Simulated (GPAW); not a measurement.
## Angle-resolved view of monolayer T-SnSe2, strain +1 %

How far below the vacuum do the levels of monolayer T-SnSe2, strain +1 % lie, and where along the normal do they sit? Spin–orbit coupling is left out of the bands unless a step names it.

Calculated with GPAW 26.7.0; DFT, PBEsol, PAW datasets of GPAW, plane waves, scalar-relativistic.

## Step 1: The starting structure

The cell holds 3 atoms: 2 Se and 1 Sn. Its edges and angles: a = 3.849 Å, b = 3.849 Å, c = 18.056 Å, α = 90.0°, β = 90.0°, γ = 120.0°. It derives from SnSe2. How the cell was made: sheets cut from a layered crystal; 1 sheet; biaxial strain (%): 1. Regions: L1, 1 atom (1 Se); L2, 1 atom (1 Sn); L3, 1 atom (1 Se). Vacuum lies along c.

Coordinates:

```xyz
3
Lattice="3.8491 0.0000 0.0000 -1.9246 3.3334 0.0000 0.0000 0.0000 18.0557" Properties=species:S:1:pos:R:3
Se    0.0000    2.2223   10.5557
Sn    0.0000    0.0000    9.0279
Se    1.9246    1.1111    7.5000
```

## Step 2: Relaxing the atoms

The cut or typed positions aren't at rest, and spectra shift with geometry, so the relaxation comes first.

Input file run.py:

```python
import json
import numpy as np
from ase import Atoms
from ase.parallel import paropen
from gpaw import GPAW, PW, FermiDirac, Mixer, MixerDif, setup_paths
from ase.constraints import FixAtoms
from ase.optimize import BFGS

setup_paths.insert(0, '.')
atoms = Atoms(['Se', 'Sn', 'Se'],
              cell=[[3.84911, 0.0, 0.0], [-1.924555, 3.333427, 0.0], [0.0, 0.0, 18.055728]],
              scaled_positions=[[0.333333, 0.666667, 0.584619], [0.0, 0.0, 0.5], [0.666667, 0.333333, 0.415381]],
              pbc=(True, True, True))
params = dict(mode=PW(420),
              xc='PBEsol',
              kpts={'size': (6, 6, 1), 'gamma': True},
              occupations=FermiDirac(0.02),
              nbands=-8,
              maxiter=200,
              txt='gs.txt',
              mixer=Mixer(0.05, 8, 80))
atoms.calc = calc = GPAW(**params)
opt = BFGS(atoms, trajectory='relax.traj', logfile='relax.log')
done = opt.run(fmax=0.03, steps=45)
atoms.get_potential_energy()
ef = calc.get_fermi_level()
nk, ns = len(calc.get_ibz_k_points()), calc.get_number_of_spins()
out = dict(free=atoms.get_potential_energy(force_consistent=True), ef=ef, nel=calc.get_number_of_electrons(), cell=atoms.cell[:], frac=atoms.get_scaled_positions(wrap=False),
           eig=[[calc.get_eigenvalues(k, s) for k in range(nk)] for s in range(ns)], forces=atoms.get_forces(apply_constraint=False), done=bool(done))
out['v'] = calc.get_electrostatic_potential().mean(axis=(0, 1))
with paropen('out.json', 'w') as f:
    json.dump(out, f, default=lambda a: a.tolist())
```

Command:

```bash
gpaw-setup -f PBEsol Se > setup.log
gpaw-setup -f PBEsol Sn > setup.log
OMP_NUM_THREADS=1 mpirun -n 2 gpaw python run.py > run.log
```

Numbers of over 12 decimals in the logs are rounded to 6 here.

Log:

```text
__  _  _
 | _ |_)|_||  |
 |__||  | ||/\| - 26.7.0

units:  Angstrom and eV
cores:  2
OpenMP: True

Versions:

Paths:
        _gpaw.cpython-312-x86_64-linux-gnu.so

Git-hashes:

OMP_NUM_THREADS: 1

Environment variables:
  GPAW_CPUPY:          False
  GPAW_DEBUG:          False
  GPAW_MPI_BACKEND:    cgpaw
  GPAW_MPI_OPTIONS:    None
  GPAW_NO_C_EXTENSION: False
  GPAW_NO_GPU_MPI:     False
  GPAW_TRACE:          False
  GPAW_USE_GPUS:       False

Input parameters:
  mode=PW(ecut=420.0),
  kpts=MonkhorstPack(size=(6, 6, 1), gamma=True),
  maxiter=200,
  mixer=Pulay(name='pulay', nmaxold=8, beta=0.05, weight=80, sigma=0.015, g_ss=None),
  nbands=-8,
  occupations=Occupations(name='fermi-dirac', width=0.02, fixmagmom=False),
  xc=XC(name='PBEsol')

Diagonalizing LCAO Hamiltonian
Converting LCAO to pw mode

         Se

       Sn
             Se

Atoms  # Å, Bohr magnetons
|   | symbol |         x |        y |         z |    initial magnetic moments |
|---|--------|-----------|----------|-----------|-----------------------------|
| 0 |     Se | -0.000002 | 2.222286 | 10.555722 | ( 0.0000,  0.0000,  0.0000) |
| 1 |     Sn |  0.000000 | 0.000000 |  9.027864 | ( 0.0000,  0.0000,  0.0000) |
| 2 |     Se |  1.924557 | 1.111141 |  7.500006 | ( 0.0000,  0.0000,  0.0000) |

Unit cell  # Å
| periodic |         x |        y |         z |   lengths |     angles |
|----------|-----------|----------|-----------|-----------|------------|
|      yes |  3.849110 | 0.000000 |  0.000000 |  3.849110 |  90.000000 |
|      yes | -1.924555 | 3.333427 |  0.000000 |  3.849110 |  90.000000 |
|      yes |  0.000000 | 0.000000 | 18.055728 | 18.055728 | 120.000000 |

Number of symmetries: 2
Symmetry operations  # r_c * U_cc + t_c -> r_c
|   | kind |            matrix            |
|---|------|------------------------------|
| 0 |  E   |  1, 0, 0,  0, 1, 0,  0, 0, 1 |
| 1 |  i   | -1, 0, 0,  0,-1, 0,  0, 0,-1 |

BZ-sampling:
  Number of BZ points: 36
  Number of IBZ points: 20

  Monkhorst-Pack size: [6, 6, 1]
  Monkhorst-Pack shift: [0.083333, 0.083333, 0.0]

K-points  # in reciprocal-cell coordinates
|     |                                coordinates |     weight |
|-----|--------------------------------------------|------------|
|   0 | (  0.00000000,   0.00000000,   0.00000000) | 0.02777778 |
|   1 | (  0.00000000,   0.16666667,   0.00000000) | 0.05555556 |
|   2 | (  0.00000000,   0.33333333,   0.00000000) | 0.05555556 |
|   3 | (  0.00000000,   0.50000000,   0.00000000) | 0.02777778 |
|   4 | (  0.16666667,  -0.33333333,   0.00000000) | 0.05555556 |
|   5 | (  0.16666667,  -0.16666667,   0.00000000) | 0.05555556 |
|   6 | (  0.16666667,   0.00000000,   0.00000000) | 0.05555556 |
|   7 | (  0.16666667,   0.16666667,   0.00000000) | 0.05555556 |
|   8 | (  0.16666667,   0.33333333,   0.00000000) | 0.05555556 |
|   9 | (  0.16666667,   0.50000000,   0.00000000) | 0.05555556 |
| ... |                                            |            |
|  19 | (  0.50000000,   0.50000000,   0.00000000) | 0.02777778 |

Plane wave coefficients: 4543
Cutoff: 420.0 eV

Spin-components: 1 (collinear spins)
Bands:           21
Projectors:      16
Spin-degeneracy: 2
Datatype:        complex128

  Storage: CPU
  Wave functions: 30_246_720 bytes (15_123_360 per core)
  Projectors: 33_127_360 bytes (16_563_680 per core)

Parallelization:
  kpt:    2
  domain: 1
  band:   1

Density:
  Valence electrons: 26.0
  Components: 1
  Grid points: [20 20 90]
  Charge: 0.0  # |e|

Potential:
  Grid points: [20 20 90]

species:
  Se:
    name:    Selenium
    Z:       34.0
    valence: 6
    core:    28
    charge:  0.0  # [|e|]
    compensation charges:
      type: gauss
      rc: 0.27  # [Å]
      lmax: 2
    cutoffs:
      filter: 1.77  # [Å]
      core: 2.67  # [Å]
    projectors
    | kind |    occ | energy [eV] | rcut [Å] |
    |------|--------|-------------|----------|
    |   4s |  2.000 |     -17.281 |    0.847 |
    |   4p |  4.000 |      -6.511 |    1.005 |
    |    s |        |       9.930 |    0.847 |
    |    p |        |      20.700 |    1.005 |
    |    d |        |       0.000 |    0.847 |

    Using partial waves for Se as LCAO basis

  Sn:
    name:    Tin
    Z:       50.0
    valence: 14
    core:    36
    charge:  0.0  # [|e|]
    compensation charges:
      type: gauss
      rc: 0.38  # [Å]
      lmax: 2
    cutoffs:
      filter: 2.23  # [Å]
      core: 2.35  # [Å]
    projectors
    | kind |    occ | energy [eV] | rcut [Å] |
    |------|--------|-------------|----------|
    |   5s |  2.000 |     -10.584 |    1.201 |
    |   5p |  2.000 |      -3.711 |    1.270 |
    |   4d | 10.000 |     -25.798 |    1.185 |
    |    s |        |      16.628 |    1.201 |
    |    p |        |      23.501 |    1.270 |
    |    d |        |       1.413 |    1.185 |

    Using partial waves for Sn as LCAO basis

Reference energy: -300052.566556  # eV

eigensolver:
  PPCG
  Converge bands: occupied
  niter=2

density mixing:
  Pulay-Mixer
  Linear mixing parameters: 0.05
  Old densities: 8
  Fourier metric: weight=80, sigma=0.015

occupation numbers:
  Fermi-Dirac:
    width: 0.0200  # eV

poisson solver:
  ecut: 3360.0  # eV

xc functional:
  name: PBEsol with 2 nearest neighbor stencil

Initialization done in: 2.741 s

convergence criteria:
- Maximum [total energy] change in last 3 cyles: 0.0005 eV / valence electron
- Maximum integral of absolute [dens]ity change: 0.0001 electrons / valence electron
- Maximum integral of absolute [eigenst]ate change: 4e-08 eV^2 / valence electron
maximum number of iterations: 200

SCF iterations
|iter     |     time |      energy | eigst |  dens |
|---------|----------|-------------|-------|-------|
|iter:   1|          |  -13.250818 | +0.05 |       |
|iter:   2|          |  -13.201696 | -1.97 | -1.23 |
|iter:   3|          |  -13.015852 | -2.03 | -1.27 |
|iter:   4|          |  -13.007824 | -2.92 | -1.53 |
|iter:   5|          |  -12.997256 | -3.12 | -1.66 |
|iter:   6|          |  -12.995858c| -3.70 | -2.02 |
|iter:   7|          |  -12.994762c| -4.19 | -2.55 |
|iter:   8|          |  -12.994785c| -5.27 | -3.11 |
|iter:   9|          |  -12.994771c| -5.84 | -3.18 |
|iter:  10|          |  -12.994773c| -6.43 | -3.79 |
|iter:  11|          |  -12.994774c| -6.56 | -3.81 |
|iter:  12|          |  -12.994774c| -7.58c| -4.58c|

Converged in 12 steps
SCF loop duration: 12.828 s (1.069 s/step)
Energy contributions relative to reference atoms: (reference = -300052.566556)

Energy contributions:
  Kinetic:          23.637566
  Coulomb:         -21.789527
  Zero:             -0.125790
  External:          0.000000
  Xc:              -14.717023
  Entropy:          -0.000000
  Spinorbit:         0.000000
  ----------------------------
  Free energy:     -12.994774
  Extrapolated:    -12.994774

dipole moment: (-6.429256, -11.135799, 0.000145)  # |e|*Ang

Fermi level: -2.018
Eigenvalues  # (at kpt = [0.000, 0.000, 0.000])
| band index |      eig [eV] | occ [0-2] |
|------------|---------------|-----------|
|          0 |       -23.489 |     2.000 |
|        ... |               |           |
|          5 |       -16.078 |     2.000 |
|          6 |       -14.584 |     2.000 |
|          7 |        -7.857 |     2.000 |
|          8 |        -3.356 |     2.000 |
|          9 |        -3.073 |     2.000 |
|         10 |        -3.073 |     2.000 |
|         11 |        -2.641 |     2.000 |
|         12 |        -2.641 |     2.000 |
|         13 |        -0.902 |     0.000 |
|         14 |         0.412 |     0.000 |
|         15 |         2.065 |     0.000 |
|         16 |         2.065 |     0.000 |
|         17 |         3.206 |     0.000 |
|         18 |         3.437 |     0.000 |
|         19 |         4.238 |     0.000 |
|         20 |         5.542 |     0.000 |

Gap: 0.911 eV
Transition (v -> c):
  (s=0, k=5, n=12, [0.17, -0.17, 0.00]) -> (s=0, k=16, n=13, [0.50, 0.00, 0.00])
Direct/indirect transitions are different
Direct gap: 1.188 eV
Transition at: (s=0, k=16, n=12, [0.50, 0.00, 0.00])

Forces  # eV/Ang
|        x |        y |        z |
|----------|----------|----------|
| -0.00002 |  0.00003 |  0.38771 |  # Se   0
|  0.00000 |  0.00000 |  0.00000 |  # Sn   1
|  0.00002 | -0.00003 | -0.38771 |  # Se   2

Force computation time: 0.105  # s

         Se

       Sn
             Se

Atoms  # Å, Bohr magnetons
|   | symbol |         x |        y |         z |    initial magnetic moments |
|---|--------|-----------|----------|-----------|-----------------------------|
| 0 |     Se | -0.000002 | 2.222286 | 10.561260 | ( 0.0000,  0.0000,  0.0000) |
| 1 |     Sn |  0.000000 | 0.000000 |  9.027864 | ( 0.0000,  0.0000,  0.0000) |
| 2 |     Se |  1.924557 | 1.111141 |  7.494468 | ( 0.0000,  0.0000,  0.0000) |

Unit cell  # Å
| periodic |         x |        y |         z |   lengths |     angles |
|----------|-----------|----------|-----------|-----------|------------|
|      yes |  3.849110 | 0.000000 |  0.000000 |  3.849110 |  90.000000 |
|      yes | -1.924555 | 3.333427 |  0.000000 |  3.849110 |  90.000000 |
|      yes |  0.000000 | 0.000000 | 18.055728 | 18.055728 | 120.000000 |

Initialization done in: 0.310 s

convergence criteria:
- Maximum [total energy] change in last 3 cyles: 0.0005 eV / valence electron
- Maximum integral of absolute [dens]ity change: 0.0001 electrons / valence electron
- Maximum integral of absolute [eigenst]ate change: 4e-08 eV^2 / valence electron
maximum number of iterations: 200

SCF iterations
|iter     |     time |      energy | eigst |  dens |
|---------|----------|-------------|-------|-------|
|iter:   1|          |  -12.999741c| -4.31 |       |
|iter:   2|          |  -12.999508c| -5.78 | -2.85 |
|iter:   3|          |  -12.998895c| -4.81 | -2.93 |
|iter:   4|          |  -12.998777c| -5.73 | -3.34 |
|iter:   5|          |  -12.998764c| -6.48 | -3.75 |
|iter:   6|          |  -12.998758c| -6.51 | -3.64 |
|iter:   7|          |  -12.998758c| -8.20c| -4.19c|

Converged in 7 steps
SCF loop duration: 7.538 s (1.077 s/step)
Energy contributions relative to reference atoms: (reference = -300052.566556)

Energy contributions:
  Kinetic:          23.113717
  Coulomb:         -21.355197
  Zero:             -0.128677
  External:          0.000000
  Xc:              -14.628601
  Entropy:          -0.000000
  Spinorbit:         0.000000
  ----------------------------
  Free energy:     -12.998758
  Extrapolated:    -12.998758

dipole moment: (-6.428931, -11.135234, 0.001543)  # |e|*Ang

Fermi level: -2.080
Eigenvalues  # (at kpt = [0.000, 0.000, 0.000])
| band index |      eig [eV] | occ [0-2] |
|------------|---------------|-----------|
|          0 |       -23.483 |     2.000 |
|        ... |               |           |
|          5 |       -16.056 |     2.000 |
|          6 |       -14.579 |     2.000 |
|          7 |        -7.869 |     2.000 |
|          8 |        -3.367 |     2.000 |
|          9 |        -3.056 |     2.000 |
|         10 |        -3.056 |     2.000 |
|         11 |        -2.627 |     2.000 |
|         12 |        -2.627 |     2.000 |
|         13 |        -0.899 |     0.000 |
|         14 |         0.425 |     0.000 |
|         15 |         2.072 |     0.000 |
|         16 |         2.072 |     0.000 |
|         17 |         3.207 |     0.000 |
|         18 |         3.438 |     0.000 |
|         19 |         4.239 |     0.000 |
|         20 |         5.546 |     0.000 |

Gap: 0.898 eV
Transition (v -> c):
  (s=0, k=5, n=12, [0.17, -0.17, 0.00]) -> (s=0, k=3, n=13, [0.00, 0.50, 0.00])
Direct/indirect transitions are different
Direct gap: 1.179 eV
Transition at: (s=0, k=3, n=12, [0.00, 0.50, 0.00])

Forces  # eV/Ang
|        x |        y |        z |
|----------|----------|----------|
|  0.00001 | -0.00001 |  0.34995 |  # Se   0
|  0.00000 |  0.00000 |  0.00000 |  # Sn   1
| -0.00001 |  0.00001 | -0.34995 |  # Se   2

Force computation time: 0.110  # s

         Se

       Sn
             Se

Atoms  # Å, Bohr magnetons
|   | symbol |         x |        y |         z |    initial magnetic moments |
|---|--------|-----------|----------|-----------|-----------------------------|
| 0 |     Se | -0.000001 | 2.222285 | 10.612594 | ( 0.0000,  0.0000,  0.0000) |
| 1 |     Sn | -0.000000 | 0.000000 |  9.027864 | ( 0.0000,  0.0000,  0.0000) |
| 2 |     Se |  1.924556 | 1.111142 |  7.443134 | ( 0.0000,  0.0000,  0.0000) |

Unit cell  # Å
| periodic |         x |        y |         z |   lengths |     angles |
|----------|-----------|----------|-----------|-----------|------------|
|      yes |  3.849110 | 0.000000 |  0.000000 |  3.849110 |  90.000000 |
|      yes | -1.924555 | 3.333427 |  0.000000 |  3.849110 |  90.000000 |
|      yes |  0.000000 | 0.000000 | 18.055728 | 18.055728 | 120.000000 |

Initialization done in: 0.308 s

convergence criteria:
- Maximum [total energy] change in last 3 cyles: 0.0005 eV / valence electron
- Maximum integral of absolute [dens]ity change: 0.0001 electrons / valence electron
- Maximum integral of absolute [eigenst]ate change: 4e-08 eV^2 / valence electron
maximum number of iterations: 200

SCF iterations
|iter     |     time |      energy | eigst |  dens |
|---------|----------|-------------|-------|-------|
|iter:   1|          |  -13.097886 | -2.36 |       |
|iter:   2|          |  -13.076000 | -3.82 | -1.86 |
|iter:   3|          |  -13.020620 | -2.87 | -1.94 |
|iter:   4|          |  -13.010416 | -3.80 | -2.35 |
|iter:   5|          |  -13.008421c| -4.14 | -2.78 |
|iter:   6|          |  -13.007806c| -4.22 | -2.61 |
|iter:   7|          |  -13.007652c| -5.13 | -3.06 |
|iter:   8|          |  -13.007603c| -5.83 | -3.16 |
|iter:   9|          |  -13.007603c| -7.08 | -3.93 |
|iter:  10|          |  -13.007603c| -7.92c| -4.02c|

Converged in 10 steps
SCF loop duration: 10.684 s (1.068 s/step)
Energy contributions relative to reference atoms: (reference = -300052.566556)

Energy contributions:
  Kinetic:          18.767328
  Coulomb:         -17.820200
  Zero:             -0.122047
  External:          0.000000
  Xc:              -13.832684
  Entropy:          -0.000000
  Spinorbit:         0.000000
  ----------------------------
  Free energy:     -13.007603
  Extrapolated:    -13.007603

dipole moment: (-6.430577, -11.138086, 0.000273)  # |e|*Ang

Fermi level: -2.023
Eigenvalues  # (at kpt = [0.000, 0.000, 0.000])
| band index |      eig [eV] | occ [0-2] |
|------------|---------------|-----------|
|          0 |       -23.430 |     2.000 |
|        ... |               |           |
|          5 |       -15.855 |     2.000 |
|          6 |       -14.525 |     2.000 |
|          7 |        -7.981 |     2.000 |
|          8 |        -3.462 |     2.000 |
|          9 |        -2.893 |     2.000 |
|         10 |        -2.893 |     2.000 |
|         11 |        -2.493 |     2.000 |
|         12 |        -2.493 |     2.000 |
|         13 |        -0.883 |     0.000 |
|         14 |         0.554 |     0.000 |
|         15 |         2.133 |     0.000 |
|         16 |         2.133 |     0.000 |
|         17 |         3.203 |     0.000 |
|         18 |         3.439 |     0.000 |
|         19 |         4.248 |     0.000 |
|         20 |         5.577 |     0.000 |

Gap: 0.771 eV
Transition (v -> c):
  (s=0, k=5, n=12, [0.17, -0.17, 0.00]) -> (s=0, k=3, n=13, [0.00, 0.50, 0.00])
Direct/indirect transitions are different
Direct gap: 1.086 eV
Transition at: (s=0, k=19, n=12, [0.50, 0.50, 0.00])

Forces  # eV/Ang
|        x |        y |        z |
|----------|----------|----------|
|  0.00000 | -0.00000 | -0.15436 |  # Se   0
|  0.00000 |  0.00000 |  0.00000 |  # Sn   1
| -0.00000 |  0.00000 |  0.15436 |  # Se   2

Force computation time: 0.109  # s

         Se

       Sn
             Se

Atoms  # Å, Bohr magnetons
|   | symbol |         x |        y |         z |    initial magnetic moments |
|---|--------|-----------|----------|-----------|-----------------------------|
| 0 |     Se | -0.000001 | 2.222286 | 10.596882 | ( 0.0000,  0.0000,  0.0000) |
| 1 |     Sn | -0.000000 | 0.000000 |  9.027864 | ( 0.0000,  0.0000,  0.0000) |
| 2 |     Se |  1.924556 | 1.111141 |  7.458846 | ( 0.0000,  0.0000,  0.0000) |

Unit cell  # Å
| periodic |         x |        y |         z |   lengths |     angles |
|----------|-----------|----------|-----------|-----------|------------|
|      yes |  3.849110 | 0.000000 |  0.000000 |  3.849110 |  90.000000 |
|      yes | -1.924555 | 3.333427 |  0.000000 |  3.849110 |  90.000000 |
|      yes |  0.000000 | 0.000000 | 18.055728 | 18.055728 | 120.000000 |

Initialization done in: 0.269 s

convergence criteria:
- Maximum [total energy] change in last 3 cyles: 0.0005 eV / valence electron
- Maximum integral of absolute [dens]ity change: 0.0001 electrons / valence electron
- Maximum integral of absolute [eigenst]ate change: 4e-08 eV^2 / valence electron
maximum number of iterations: 200

SCF iterations
|iter     |     time |      energy | eigst |  dens |
|---------|----------|-------------|-------|-------|
|iter:   1|          |  -13.018605c| -3.42 |       |
|iter:   2|          |  -13.016560c| -4.86 | -2.38 |
|iter:   3|          |  -13.011400c| -3.87 | -2.46 |
|iter:   4|          |  -13.010314c| -4.74 | -2.87 |
|iter:   5|          |  -13.010261c| -5.86 | -3.23 |
|iter:   6|          |  -13.010206c| -5.67 | -3.18 |
|iter:   7|          |  -13.010206c| -7.38 | -3.71 |
|iter:   8|          |  -13.010203c| -6.96 | -3.73 |
|iter:   9|          |  -13.010203c| -7.92c| -4.43c|

Converged in 9 steps
SCF loop duration: 9.076 s (1.008 s/step)
Energy contributions relative to reference atoms: (reference = -300052.566556)

Energy contributions:
  Kinetic:          20.107804
  Coulomb:         -18.919195
  Zero:             -0.124173
  External:          0.000000
  Xc:              -14.074638
  Entropy:          -0.000000
  Spinorbit:         0.000000
  ----------------------------
  Free energy:     -13.010203
  Extrapolated:    -13.010203

dipole moment: (-6.430136, -11.137322, -0.000099)  # |e|*Ang

Fermi level: -2.031
Eigenvalues  # (at kpt = [0.000, 0.000, 0.000])
| band index |      eig [eV] | occ [0-2] |
|------------|---------------|-----------|
|          0 |       -23.447 |     2.000 |
|        ... |               |           |
|          5 |       -15.916 |     2.000 |
|          6 |       -14.543 |     2.000 |
|          7 |        -7.949 |     2.000 |
|          8 |        -3.434 |     2.000 |
|          9 |        -2.943 |     2.000 |
|         10 |        -2.943 |     2.000 |
|         11 |        -2.534 |     2.000 |
|         12 |        -2.534 |     2.000 |
|         13 |        -0.887 |     0.000 |
|         14 |         0.513 |     0.000 |
|         15 |         2.113 |     0.000 |
|         16 |         2.113 |     0.000 |
|         17 |         3.204 |     0.000 |
|         18 |         3.438 |     0.000 |
|         19 |         4.245 |     0.000 |
|         20 |         5.568 |     0.000 |

Gap: 0.810 eV
Transition (v -> c):
  (s=0, k=5, n=12, [0.17, -0.17, 0.00]) -> (s=0, k=3, n=13, [0.00, 0.50, 0.00])
Direct/indirect transitions are different
Direct gap: 1.115 eV
Transition at: (s=0, k=19, n=12, [0.50, 0.50, 0.00])

Forces  # eV/Ang
|        x |        y |        z |
|----------|----------|----------|
|  0.00000 | -0.00000 | -0.01492 |  # Se   0
|  0.00000 |  0.00000 |  0.00000 |  # Sn   1
| -0.00000 |  0.00000 |  0.01492 |  # Se   2

Force computation time: 0.101  # s
```

It took 46 s on 2 MPI ranks of Intel Xeon at 2.80GHz (Skylake/Cascade Lake), shared host; 91 s of CPU time.

[end of part 1 of 3]

[Logs are printed without paths, hosts, clocks, repeated set-up lines and the standing remarks that a program may print on its own settings, such as how far it seeks lower states.]

[Hosts, paths, dates, database ids (printed as entryN), source tags and the programs' standing remarks are cut or masked in the printed files.]

[Maps of the electrostatic potential energy from the unnamed code leave out the sawtooth potential of an applied field or a dipole correction, so their vacuum need not be flat; work functions include it.]
